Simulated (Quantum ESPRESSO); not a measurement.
# Te2Mo (P6_3/mmc): phonons by level of theory

How much do the vibrations of Te2Mo (P6_3/mmc) move from one level of theory to another?

Program: Quantum ESPRESSO 7.5. Level of theory: DFT LDA, scalar-relativistic, plane waves, GBRV ultrasoft pseudopotentials. Results are calculated unless marked as measured.

Experimental background.

For MoTe2, 2H (bulk crystal, literature), “MBE growth of 2H-MoTe2 and 1T'-MoTe2 on 3D substrates” (2017, arxiv:1705.00651) quotes earlier work: lattice constant a 3.52085 Å [literature value quoted for comparison]; lattice constant c 13.9664 Å [literature value quoted for comparison].

“Surface transport and band gap structure of exfoliated 2H-MoTe2 crystals” (2014, arxiv:1407.1219) reports for MoTe2, 2H (alpha), by optical transmission spectroscopy (exfoliated flakes 32 nm to 20 um thick, from chemical vapour transport crystal, 300 K): band gap (indirect optical gap from extrapolated square root of absorption …) 0.88 ± 0.05 eV [Extrapolated absorption onset; value is gap plus or minus an unresolved phonon energy …].

Most raw output is cut from this account.

## 1. Set-up

Symmetry: P6_3/mmc, No. 194, hexagonal system. Conventional cell: a = 3.518 Å, b = 3.518 Å, c = 13.974 Å, α = 90.00°, β = 90.00°, γ = 120.00°. Nearest to Te lie 3 Mo at 2.72 Å. Nearest to Mo lie 6 Te at 2.72 Å. Farther neighbours and most contacts between anions are not listed.

## 2. A first look

Before anything dear is run, a loose run with smearing shows whether this is a metal and how far the cell is from rest.

probe.in reads:

```
&CONTROL
  calculation = 'scf'
  prefix      = 'x'
  outdir      = './tmp'
  pseudo_dir  = './pseudo'
  tprnfor     = .true.
  tstress     = .true.
  verbosity   = 'high'
/
&SYSTEM
  ibrav       = 4
  celldm(1)   = 6.64843445
  celldm(3)   = 3.97180376
  nat         = 6
  ntyp        = 2
  ecutwfc     = 40.0
  ecutrho     = 240.0
  occupations = 'smearing'
  smearing    = 'gaussian'
  degauss     = 0.01
/
&ELECTRONS
  conv_thr         = 1.0d-07
  mixing_beta      = 0.7
  electron_maxstep = 100
/
ATOMIC_SPECIES
 Te    127.6000  Te.upf
 Mo     95.9500  Mo.upf
ATOMIC_POSITIONS crystal
 Te     0.333333330   0.666666670   0.621000000
 Te     0.666666670   0.333333330   0.121000000
 Te     0.333333330   0.666666670   0.879000000
 Te     0.666666670   0.333333330   0.379000000
 Mo     0.333333330   0.666666670   0.250000000
 Mo     0.666666670   0.333333330   0.750000000
K_POINTS automatic
 6 6 2 0 0 0
```

Launch:

```console
$ OMP_NUM_THREADS=1 mpirun -n 4 pw.x -nk 4 -in probe.in > probe.out
```

Wall time 15 s (4 MPI ranks of Arm Neoverse V2, shared host).

Numbers from this step:

```
volume per atom   : 24.96 Å³
pressure          : -2.044 GPa
gap on the k-mesh : 0.7397 eV
```

A gap of 0.74 eV opens on this mesh, so the crystal is taken as an insulator; the start stands at -2.0 GPa.

## 3. Relaxation

The relaxation runs at a cutoff a fifth above that of the response, since stress converges more slowly with the basis than frequencies do. Forces and stress are brought to rest with tight thresholds.

relax.in reads:

```
&CONTROL
  calculation   = 'vc-relax'
  prefix        = 'x'
  outdir        = './tmp'
  pseudo_dir    = './pseudo'
  tprnfor       = .true.
  tstress       = .true.
  forc_conv_thr = 2.0d-05
  etot_conv_thr = 1.0d-07
  nstep         = 40
/
&SYSTEM
  ibrav       = 4
  celldm(1)   = 6.64843445
  celldm(3)   = 3.97180376
  nat         = 6
  ntyp        = 2
  ecutwfc     = 48
  ecutrho     = 288.0
  occupations = 'fixed'
  nbnd        = 28
/
&ELECTRONS
  conv_thr         = 1.0d-11
  mixing_beta      = 0.7
  electron_maxstep = 100
/
&IONS
/
&CELL
  press_conv_thr = 0.2
/
ATOMIC_SPECIES
 Te    127.6000  Te.upf
 Mo     95.9500  Mo.upf
ATOMIC_POSITIONS crystal
 Te     0.333333330   0.666666670   0.621000000
 Te     0.666666670   0.333333330   0.121000000
 Te     0.333333330   0.666666670   0.879000000
 Te     0.666666670   0.333333330   0.379000000
 Mo     0.333333330   0.666666670   0.250000000
 Mo     0.666666670   0.333333330   0.750000000
K_POINTS automatic
 6 6 2 0 0 0
```

Launch:

```console
$ OMP_NUM_THREADS=1 mpirun -n 4 pw.x -nk 4 -in relax.in > relax.out
```

The job ended after 4.1 min (4 MPI ranks; 16 min of CPU time).

Step by step:

```tsv
step	energy less that of the first step (eV)	largest force (eV/Å)	pressure (GPa)	volume (Å³)
1	0.0000	0.1345	-2.06	149.79
2	-0.0142	0.0536	-0.79	148.22
3	-0.0181	0.1254	-0.11	147.16
4	-0.0202	0.1197	0.12	146.50
5	-0.0219	0.0645	0.15	145.86
6	-0.0225	0.0271	0.03	145.72
7	-0.0235	0.0132	-0.13	145.53
8	-0.0242	0.0291	-0.19	145.36
9	-0.0250	0.0362	-0.20	145.10
10	-0.0256	0.0304	-0.14	144.72
11	-0.0258	0.0125	-0.05	144.51
12	-0.0258	0.0040	-0.02	144.51
13	-0.0258	0.0000	0.00	144.53
14	-0.0258	0.0000	0.00	144.53
15	-0.0231	0.0001	-0.01	144.53
```

```tsv
conventional cell, symmetrised	before	after	change
a (Å)	3.518	3.487	-0.9 %
b (Å)	3.518	3.487	-0.9 %
c (Å)	13.974	13.728	-1.8 %
volume (Å³/atom)	24.96	24.09	-3.5 %
```

The atoms that moved most (Å, as changes of fractional coordinates times the final cell):

```tsv
atom	dx	dy	dz	length
Te1	0.000	0.000	-0.031	0.031
Te2	0.000	0.000	-0.031	0.031
Te3	0.000	0.000	0.031	0.031
Te4	0.000	0.000	0.031	0.031
```

Final coordinates:

```cif
data_structure
_symmetry_space_group_name_H-M 'P 1'
_symmetry_Int_Tables_number 1
_cell_length_a 3.4866
_cell_length_b 3.4866
_cell_length_c 13.7280
_cell_angle_alpha 90.000
_cell_angle_beta 90.000
_cell_angle_gamma 120.000
_cell_volume 144.53
loop_
_atom_site_label
_atom_site_type_symbol
_atom_site_fract_x
_atom_site_fract_y
_atom_site_fract_z
_atom_site_occupancy
Te1 Te 0.33333 0.66667 0.61872 1
Te2 Te 0.66667 0.33333 0.11872 1
Te3 Te 0.33333 0.66667 0.88128 1
Te4 Te 0.66667 0.33333 0.38128 1
Mo5 Mo 0.33333 0.66667 0.25000 1
Mo6 Mo 0.66667 0.33333 0.75000 1
```

The last row of the table of steps is pw.x's closing run on a basis chosen anew for the final cell, so its energy can jump.

This step gave:

```
volume per atom   : 24.09 Å³
pressure          : -0.01233 GPa
gap on the k-mesh : 0.6691 eV
```

The volume changes by -3.5 % from the cell with which this run began.

## 4. Self-consistent run for the response

The response is built on this ground state, so it is converged far tighter than an energy would need. With a gap, occupations are fixed, which also allows the response to an electric field.

scf.in reads:

```
&CONTROL
  calculation = 'scf'
  prefix      = 'x'
  outdir      = './tmp'
  pseudo_dir  = './pseudo'
  tprnfor     = .true.
  tstress     = .true.
/
&SYSTEM
  ibrav       = 4
  celldm(1)   = 6.58872335
  celldm(3)   = 3.93737132
  nat         = 6
  ntyp        = 2
  ecutwfc     = 40.0
  ecutrho     = 240.0
  occupations = 'fixed'
  nbnd        = 28
/
&ELECTRONS
  conv_thr         = 1.0d-12
  mixing_beta      = 0.7
  electron_maxstep = 100
/
ATOMIC_SPECIES
 Te    127.6000  Te.upf
 Mo     95.9500  Mo.upf
ATOMIC_POSITIONS crystal
 Te     0.333333333   0.666666667   0.618721950
 Te     0.666666667   0.333333333   0.118721950
 Te     0.333333333   0.666666667   0.881278050
 Te     0.666666667   0.333333333   0.381278050
 Mo     0.333333333   0.666666667   0.250000000
 Mo     0.666666667   0.333333333   0.750000000
K_POINTS automatic
 6 6 2 0 0 0
```

Launch:

```console
$ OMP_NUM_THREADS=1 mpirun -n 4 pw.x -nk 4 -in scf.in > scf.out
```

Run time: 29 s. Hardware: 4 MPI ranks.

This step gave:

```yaml
pressure: 0.04900 GPa
```

The cell stands at 0.049 GPa, close enough for phonons.

## 5. Zone-centre response

At q = 0 one unit cell holds all displacements; symmetry groups them into irreducible representations that are solved one by one. The response to a field gives ε∞ and the Born charges, which polar modes need.

ph.in reads:

```
phonons
&INPUTPH
  prefix = 'x'
  outdir = './tmp'
  fildyn = 'g.dyn'
  tr2_ph = 1.0d-18
  epsil  = .true.
/
0.000000000000 0.000000000000 0.000000000000
```

Launch:

```console
$ OMP_NUM_THREADS=1 mpirun -n 4 ph.x -nk 4 -in ph.in > ph.out
```

It took 15 min on 4 MPI ranks; 59 min of CPU time.

Numbers from this step:

| Item | Value |
| --- | --- |
| miss of the charge sum rule | 0.06586 e |
| largest acoustic frequency at the zone centre before the sum rule | -6.56 cm⁻¹ |
| highest optical zone-centre mode (no LO-TO term) | 295.1 cm⁻¹ |
| lowest optical zone-centre mode | 28.89 cm⁻¹ |
| mean high-frequency dielectric constant | 18.15 |
| largest Born charge in size (third of the trace) | 2.781 e |

Born charge (rows field, columns displacement), before the sum rule (e), principal values of the symmetric part by kind of site:

```tsv
atom	atoms with these values	low	middle	high	mean
Te1	4	0.90	1.63	1.63	1.39
Mo5	2	-3.26	-3.26	-1.83	-2.78
```

In full for Te1:

```
1.63 0.00 0.00
0.00 1.63 0.00
0.00 0.00 0.90
```

High-frequency dielectric tensor:

```
20.64  0.00  0.00
 0.00 20.64  0.00
 0.00  0.00 13.17
```

The acoustic modes at Γ come out as far as 6.6 cm⁻¹ from zero, where they should vanish, a small numerical error; the Born charges miss their sum rule by 0.066 e, too much: mesh or cutoff is short for the field response.

## 6. Zone-centre analysis

A rigid shift of the crystal must cost nothing, but grids and finite bases break this; the acoustic sum rule is imposed before the matrix is diagonalised again. With Born charges the intensities follow, and the static dielectric tensor.

dynmat.in reads:

```
&INPUT
  fildyn = 'g.dyn'
  asr    = 'crystal'
  fileig = 'dynmat.eig'
  lperm  = .true.
/
```

Launch:

```console
$ dynmat.x -in dynmat.in > dynmat.out
```

It took 0.47 s on 1 thread.

This step gave:

* mean static dielectric constant: 19.49

Unit eigenvectors of the mass-weighted matrix after the sum rule; no LO-TO term. The modes at Γ (shares of kinetic energy by element, %):

```tsv
mode	frequency (cm⁻¹)	Te %	Mo %
1	0.0	73	27
2	0.0	73	27
3	0.0	73	27
4	28.9	73	27
5	28.9	73	27
6	39.8	73	27
7	119.0	100	0
8	119.0	100	0
9	121.3	100	0
10	121.3	100	0
11	174.5	100	0
12	178.4	100	0
13	238.6	27	73
14	238.6	27	73
15	238.6	27	73
16	238.6	27	73
17	288.8	27	73
18	295.1	27	73
```

Displacements in mode 5 (28.9 cm⁻¹), the largest set to 1:
```
Te1 -0.02  1.00  0.00
Te2  0.02 -1.00  0.00
Te3 -0.02  1.00  0.00
Te4  0.02 -1.00  0.00
Mo5  0.02 -0.99  0.00
Mo6 -0.02  0.99  0.00
```

Displacements in mode 16 (238.6 cm⁻¹), the largest set to 1:
```
Te1  0.29 -0.38  0.00
Te2  0.29 -0.38  0.00
Te3  0.29 -0.38  0.00
Te4  0.29 -0.38  0.00
Mo5 -0.77  1.00  0.00
Mo6 -0.77  1.00  0.00
```

Degenerate modes summed, no LO-TO term. Lines of the infrared spectrum (strongest = 100):

```tsv
position (cm⁻¹)	lines merged	IR intensity, relative
29	2	0.0
40	1	0.0
119	2	0.0
121	2	0.0
174	1	0.0
178	1	0.0
239	4	100
289	1	16
295	1	0.0
```

Static dielectric tensor (ions relaxed, fixed cell):

```
22.47  0.00  0.00
 0.00 22.47  0.00
 0.00  0.00 13.55
```

The rule moves no optical mode by more than 0.1 cm⁻¹.

## 7. The LO-TO splitting (1 0 0)

A longitudinal polar mode sets up a macroscopic field that stiffens it; the term hangs on the direction from which q goes to zero.

dynmat.in reads:

```
&INPUT
  fildyn = 'g.dyn'
  asr    = 'crystal'
  fileig = 'dynmat.eig'
  q(1)   = 1.0
  q(2)   = 0.0
  q(3)   = 0.0
/
```

Launch:

```console
$ dynmat.x -in dynmat.in > dynmat.out
```

The job ended after 0.47 s (1 thread).

This step gave:

```
highest mode moved by the LO-TO term : 248.9 cm⁻¹
```

Zone-centre frequencies as printed; negative means imaginary. Modes:

```tsv
mode	frequency (cm⁻¹)
1	0
2	0
3	0
4	28.89
5	28.89
6	39.8
7	119
8	119
9	121.3
10	121.3
11	174.5
12	178.4
13	238.6
14	238.6
15	238.6
16	248.9
17	288.8
18	295.1
```

The field moves one mode, from 239 to 249 cm⁻¹; the others stay.

## 8. Modes along a direction of q (0 0 1)

dynmat.in reads:

```
&INPUT
  fildyn = 'g.dyn'
  asr    = 'crystal'
  fileig = 'dynmat.eig'
  q(1)   = 0.0
  q(2)   = 0.0
  q(3)   = 1.0
/
```

Launch:

```console
$ dynmat.x -in dynmat.in > dynmat.out
```

Run time: 0.47 s. Hardware: 1 thread.

This step gave:

* highest mode moved by the LO-TO term: 293.0 cm⁻¹

Zone-centre frequencies as printed; negative means imaginary. Modes:

```tsv
mode	frequency (cm⁻¹)
1	0
2	0
3	0
4	28.89
5	28.89
6	39.8
7	119
8	119
9	121.3
10	121.3
11	174.5
12	178.4
13	238.6
14	238.6
15	238.6
16	238.6
17	293
18	295.1
```

The field moves one mode, from 289 to 293 cm⁻¹; the others stay.

## 9. Modes along a direction of q (1 1 1)

dynmat.in reads:

```
&INPUT
  fildyn = 'g.dyn'
  asr    = 'crystal'
  fileig = 'dynmat.eig'
  q(1)   = 1.0
  q(2)   = 1.0
  q(3)   = 1.0
/
```

Launch:

```console
$ dynmat.x -in dynmat.in > dynmat.out
```

Wall time 0.47 s (1 thread).

This step gave:

* highest mode moved by the LO-TO term: 289.9 cm⁻¹

Zone-centre frequencies as printed; negative means imaginary. Modes:

```tsv
mode	frequency (cm⁻¹)
1	0
2	0
3	0
4	28.89
5	28.89
6	39.8
7	119
8	119
9	121.3
10	121.3
11	174.5
12	178.4
13	238.6
14	238.6
15	238.6
16	246.2
17	289.9
18	295.1
```

The field moves 2 modes; the highest of them now lies at 290 cm⁻¹, where the highest that moved away lay at 289.

## 10. Relaxing the cell and atoms, PBE, GBRV ultrasoft

Each level has its own equilibrium cell, and frequencies belong to that cell.

The potential files change with the level, under the same file names as before.

This step: DFT PBE, scalar-relativistic, plane waves, GBRV ultrasoft pseudopotentials (Quantum ESPRESSO 7.5).

relax.in reads:

```
&CONTROL
  calculation   = 'vc-relax'
  prefix        = 'x'
  outdir        = './tmp'
  pseudo_dir    = './pseudo'
  tprnfor       = .true.
  tstress       = .true.
  forc_conv_thr = 2.0d-05
  etot_conv_thr = 1.0d-07
  nstep         = 40
/
&SYSTEM
  ibrav       = 4
  celldm(1)   = 6.58872335
  celldm(3)   = 3.93737132
  nat         = 6
  ntyp        = 2
  ecutwfc     = 48
  ecutrho     = 288.0
  occupations = 'fixed'
  nbnd        = 28
/
&ELECTRONS
  conv_thr         = 1.0d-11
  mixing_beta      = 0.7
  electron_maxstep = 100
/
&IONS
/
&CELL
  press_conv_thr = 0.2
/
ATOMIC_SPECIES
 Te    127.6000  Te.upf
 Mo     95.9500  Mo.upf
ATOMIC_POSITIONS crystal
 Te     0.333333333   0.666666667   0.618721950
 Te     0.666666667   0.333333333   0.118721950
 Te     0.333333333   0.666666667   0.881278050
 Te     0.666666667   0.333333333   0.381278050
 Mo     0.333333333   0.666666667   0.250000000
 Mo     0.666666667   0.333333333   0.750000000
K_POINTS automatic
 6 6 2 0 0 0
```

Launch:

```console
$ OMP_NUM_THREADS=1 mpirun -n 4 pw.x -nk 4 -in relax.in > relax.out
```

It took 5.8 min on 4 MPI ranks; 23 min of CPU time.

Step by step:

```tsv
step	energy less that of the first step (eV)	largest force (eV/Å)	pressure (GPa)	volume (Å³)
1	0.0000	0.4346	6.09	144.53
2	-0.1172	0.1423	1.98	149.06
3	-0.1401	0.2886	0.54	151.50
4	-0.1558	0.3018	-0.24	153.70
5	-0.1691	0.2061	-0.50	155.83
6	-0.1760	0.0865	-0.27	156.81
7	-0.1817	0.0172	0.08	157.38
8	-0.1867	0.0677	0.30	157.81
9	-0.1930	0.0980	0.45	158.43
10	-0.2007	0.1061	0.53	159.45
11	-0.2087	0.0850	0.48	161.17
12	-0.2140	0.0357	0.29	163.74
13	-0.2155	0.0077	0.11	165.64
14	-0.2159	0.0027	0.01	167.13
15	-0.2160	0.0027	-0.01	167.96
16	-0.2160	0.0009	-0.01	168.28
17	-0.2160	0.0003	0.00	168.33
18	-0.2262	0.0015	-0.06	168.33
```

```tsv
conventional cell, symmetrised	before	after	change
a (Å)	3.487	3.567	+2.3 %
b (Å)	3.487	3.567	+2.3 %
c (Å)	13.728	15.278	+11.3 %
volume (Å³/atom)	24.09	28.05	+16.5 %
```

The atoms that moved most (Å, as changes of fractional coordinates times the final cell):

```tsv
atom	dx	dy	dz	length
Te2	0.000	0.000	0.193	0.193
Te1	0.000	0.000	0.193	0.193
Te3	0.000	0.000	-0.193	0.193
Te4	0.000	0.000	-0.193	0.193
```

The relaxed structure:

```
CELL_PARAMETERS angstrom
3.56679 0.00000 0.00000
-1.78339 3.08893 0.00000
0.00000 0.00000 15.27793
ATOMIC_POSITIONS crystal
Te 0.33333 0.66667 0.63135
Te 0.66667 0.33333 0.13135
Te 0.33333 0.66667 0.86865
Te 0.66667 0.33333 0.36865
Mo 0.33333 0.66667 0.25000
Mo 0.66667 0.33333 0.75000
```

Numbers from this step:

* volume per atom: 28.05 Å³
* pressure: -0.05967 GPa
* gap on the k-mesh: 0.9952 eV

The volume changes by +16.5 % from the cell with which this run began.

## 11. Self-consistent run for the response, PBE, GBRV ultrasoft

Changes to scf.in since step 4:

```diff
@@ -10,4 +10,4 @@
   ibrav       = 4
-  celldm(1)   = 6.58872335
-  celldm(3)   = 3.93737132
+  celldm(1)   = 6.74025318
+  celldm(3)   = 4.28338589
   nat         = 6
@@ -28,6 +28,6 @@
 ATOMIC_POSITIONS crystal
- Te     0.333333333   0.666666667   0.618721950
- Te     0.666666667   0.333333333   0.118721950
- Te     0.333333333   0.666666667   0.881278050
- Te     0.666666667   0.333333333   0.381278050
+ Te     0.333333333   0.666666667   0.631349654
+ Te     0.666666667   0.333333333   0.131349654
+ Te     0.333333333   0.666666667   0.868650346
+ Te     0.666666667   0.333333333   0.368650346
  Mo     0.333333333   0.666666667   0.250000000
```

Launch:

```console
$ OMP_NUM_THREADS=1 mpirun -n 4 pw.x -nk 4 -in scf.in > scf.out
```

It took 34 s on 4 MPI ranks.

Numbers from this step:

```yaml
pressure: 0.052 GPa
gap_on_the_k_mesh: 0.9959 eV
```

## 12. Linear response at Γ, PBE, GBRV ultrasoft

It starts from a fresh copy of the ground state of step 11.

ph.in is that of step 5.

Launch:

```console
$ OMP_NUM_THREADS=1 mpirun -n 4 ph.x -nk 4 -in ph.in > ph.out
```

It took 18 min on 4 MPI ranks; 70 min of CPU time.

Read from the output:

```yaml
miss_of_the_charge_sum_rule: 0.07686 e
largest_acoustic_frequency_at_the_zone_centre_before_the_sum_rule: -9.05 cm⁻¹
highest_optical_zone_centre_mode_no_lo_to_term: 281.1 cm⁻¹
lowest_optical_zone_centre_mode: -12.9 cm⁻¹
mean_high_frequency_dielectric_constant: 15.01
largest_born_charge_in_size_third_of_the_trace: 2.477 e
```

Born charge (rows field, columns displacement), before the sum rule (e), principal values of the symmetric part by kind of site:

```tsv
atom	atoms with these values	low	middle	high	mean
Te1	4	0.50	1.59	1.59	1.23
Mo5	2	-3.22	-3.22	-0.99	-2.48
```

In full for Mo5:

```
-3.22  0.00  0.00
 0.00 -3.22  0.00
 0.00  0.00 -0.99
```

The acoustic modes at Γ come out as far as 9.1 cm⁻¹ from zero, where they should vanish, a small numerical error; the Born charges miss their sum rule by 0.077 e, too much: mesh or cutoff is short for the field response. The lowest optical mode is imaginary, 13i cm⁻¹, an instability at this level and on this k mesh.

## 13. Modes with the sum rule, PBE, GBRV ultrasoft

dynmat.in reads:

```
&INPUT
  fildyn = 'g.dyn'
  asr    = 'crystal'
  fileig = 'dynmat.eig'
  lperm  = .true.
/
```

Launch:

```console
$ dynmat.x -in dynmat.in > dynmat.out
```

The job ended after 0.47 s (1 thread).

Unit eigenvectors of the mass-weighted matrix after the sum rule; no LO-TO term. The modes at Γ (shares of kinetic energy by element, %) (negative means imaginary):

```tsv
mode	frequency (cm⁻¹)	Te %	Mo %
1	-12.9	72	28
2	0.0	73	27
3	0.0	73	27
4	0.0	73	27
5	9.2	73	27
6	9.2	73	27
7	113.8	100	0
8	113.8	100	0
9	114.2	100	0
10	114.2	100	0
11	167.9	100	0
12	167.9	100	0
13	228.6	27	73
14	228.6	27	73
15	228.6	27	73
16	228.6	27	73
17	279.6	27	73
18	281.1	28	72
```

Displacements in mode 1 (-12.9 cm⁻¹), the largest set to 1:
```
Te1  0.00  0.00  0.99
Te2  0.00  0.00 -0.99
Te3  0.00  0.00  0.99
Te4  0.00  0.00 -0.99
Mo5  0.00  0.00 -1.00
Mo6  0.00  0.00  1.00
```

Displacements in mode 16 (228.6 cm⁻¹), the largest set to 1:
```
Te1 -0.07  0.38  0.00
Te2  0.07 -0.38  0.00
Te3 -0.07  0.38  0.00
Te4  0.07 -0.38  0.00
Mo5 -0.18  1.00  0.00
Mo6  0.18 -1.00  0.00
```

With PBE and GBRV ultrasoft the highest optical mode lies at 281 cm⁻¹, -4.8 % from the first level, in a cell 16.5 % larger.

## 14. Check by a frozen phonon, PBE, GBRV ultrasoft

The atoms are moved along one mode, by 0.015 Å at most in any Cartesian component, and the restoring forces give its frequency without the response code: a check of the response kernel of this functional.

frozen.in reads:

```
&CONTROL
  calculation = 'scf'
  prefix      = 'x'
  outdir      = './tmp'
  pseudo_dir  = './pseudo'
  tprnfor     = .true.
/
&SYSTEM
  ibrav       = 4
  celldm(1)   = 6.74025318
  celldm(3)   = 4.28338589
  nat         = 6
  ntyp        = 2
  ecutwfc     = 40.0
  ecutrho     = 240.0
  occupations = 'fixed'
  nbnd        = 28
/
&ELECTRONS
  conv_thr         = 1.0d-11
  mixing_beta      = 0.7
  electron_maxstep = 100
/
ATOMIC_SPECIES
 Te    127.6000  Te.upf
 Mo     95.9500  Mo.upf
ATOMIC_POSITIONS crystal
 Te     0.333333333   0.666666667   0.631721771
 Te     0.666666667   0.333333333   0.130977538
 Te     0.333333333   0.666666667   0.869022462
 Te     0.666666667   0.333333333   0.368278229
 Mo     0.333333333   0.666666667   0.250981808
 Mo     0.666666667   0.333333333   0.749018192
K_POINTS automatic
 6 6 2 0 0 0
```

Launch:

```console
$ OMP_NUM_THREADS=1 mpirun -n 4 pw.x -nk 4 -in frozen.in > frozen.out
```

Run time: 23 s. Hardware: 4 MPI ranks; 93 s of CPU time.

This step gave:

```
gap on the k-mesh              : 0.9924 eV
frequency from the forces      : 281.2 cm⁻¹
frequency from linear response : 281.1 cm⁻¹
```

The forces give 281.2 cm⁻¹ against 281.1 cm⁻¹ from linear response after the sum rule.

[end of part 1 of 2]

[Host names and launcher messages were left out of these logs when they were recorded.]

[Logs are printed without paths, hosts, clocks, repeated set-up lines and the standing remarks that a program may print on its own settings, such as how far it seeks lower states.]

[Hosts, paths, dates, database ids (printed as entryN), source tags and the programs' standing remarks are cut or masked in the printed files.]
